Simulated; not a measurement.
# InAs (F-43m): stress along the axis against strain, fitted and tested on a withheld row

The database entry behind the starting cell differs from later determinations by our own check (about 0.4 % short), so it need not match the best structure at ambient conditions.

System: InAs (F-43m), 1 As and 1 In in the cell. From the study “InAs (F-43m) under uniaxial strain along [110]”.

Method: DFT PBEsol, scalar-relativistic, plane waves, PAW; PAW set soft_1. Settings shared by all rows: cutoff 420 eV, 12×12×12 k-mesh, Gaussian occupations. The PAW files were made for PBE; the program adapts parts of them to the functional of the run, but their partial waves stay those of PBE, an approximation that was not tested in this session. Only the zone centre was solved, so an instability at another wavevector cannot show here. The k mesh is shifted off Γ, so the gap on the mesh misses a band edge that lies there. The shift also lowers the symmetry that the program can use, which splits degenerate modes slightly; labels are left out.

Stress is positive in compression; energies are extrapolated to zero smearing, and E0 is that at rest; the edges not held and the atoms are relaxed in each cell; all runs use 12×12×12 k points and Gaussian smearing of 0.015 eV.

Computed values, one withheld:

```tsv
strain (%)	stress along the axis (GPa)
-4	3.107
-3	2.288
-2	1.495
-1	?
0	-0.009
1	-0.718
2	-1.397
3	-2.047
4	-2.666
```

Choose a law, fit it, and give the withheld stress along the axis (strain = -1 %).

**Law.** Hooke's law makes the stress proportional to the strain at first, and higher-order elasticity bends the line, so a cubic is fitted; stress is positive in compression. In symbols, σ = c0 + c1 x + c2 x² + c3 x³, x in %, with stress along the axis in GPa.

**Fit.** Least squares on 8 rows gives c0 = -0.0086357, c1 = -0.72356, c2 = 0.014331 and c3 = 1.2053e-4.

```tsv
strain (%)	computed	fit	computed − fit
-4	3.107	3.1072	-0.0002
-3	2.288	2.2878	0.0002
-2	1.495	1.4948	0.0002
0	-0.009	-0.0086	-0.0004
1	-0.718	-0.7177	-0.0003
2	-1.397	-1.3975	0.0005
3	-2.047	-2.0471	0.0001
4	-2.666	-2.6659	-0.0001
```

The slope at zero strain gives a Young’s modulus of −100 c1 = 72.4 GPa along [110].

**Prediction.** At strain = -1 % the law predicts 0.7291 GPa. The computed value is 0.731 GPa, 0.0019 above the prediction (0.3 % of it). The row lies between fitted rows, so this is an interpolation. The miss is 7.1 times the rms residual of the fit, 0.0003.

Wall times in the study that this comes from, which may hold more runs than are used here (PBEsol, InAs, 2 atoms, k-mesh 12×12×12, cutoff 420 eV), all on 4 threads of Arm Neoverse V1, shared host:

| run | runs | wall time |
| --- | --- | --- |
| cell relaxation | 10 | 8.4 to 59 s each |
| DFPT phonons | 9 | 37 s to 1.7 min each |

[Logs are printed without paths, hosts, clocks, repeated set-up lines and the standing remarks that a program may print on its own settings, such as how far it seeks lower states.]

[Hosts, paths, dates, database ids (printed as entryN), source tags and the programs' standing remarks are cut or masked in the printed files.]
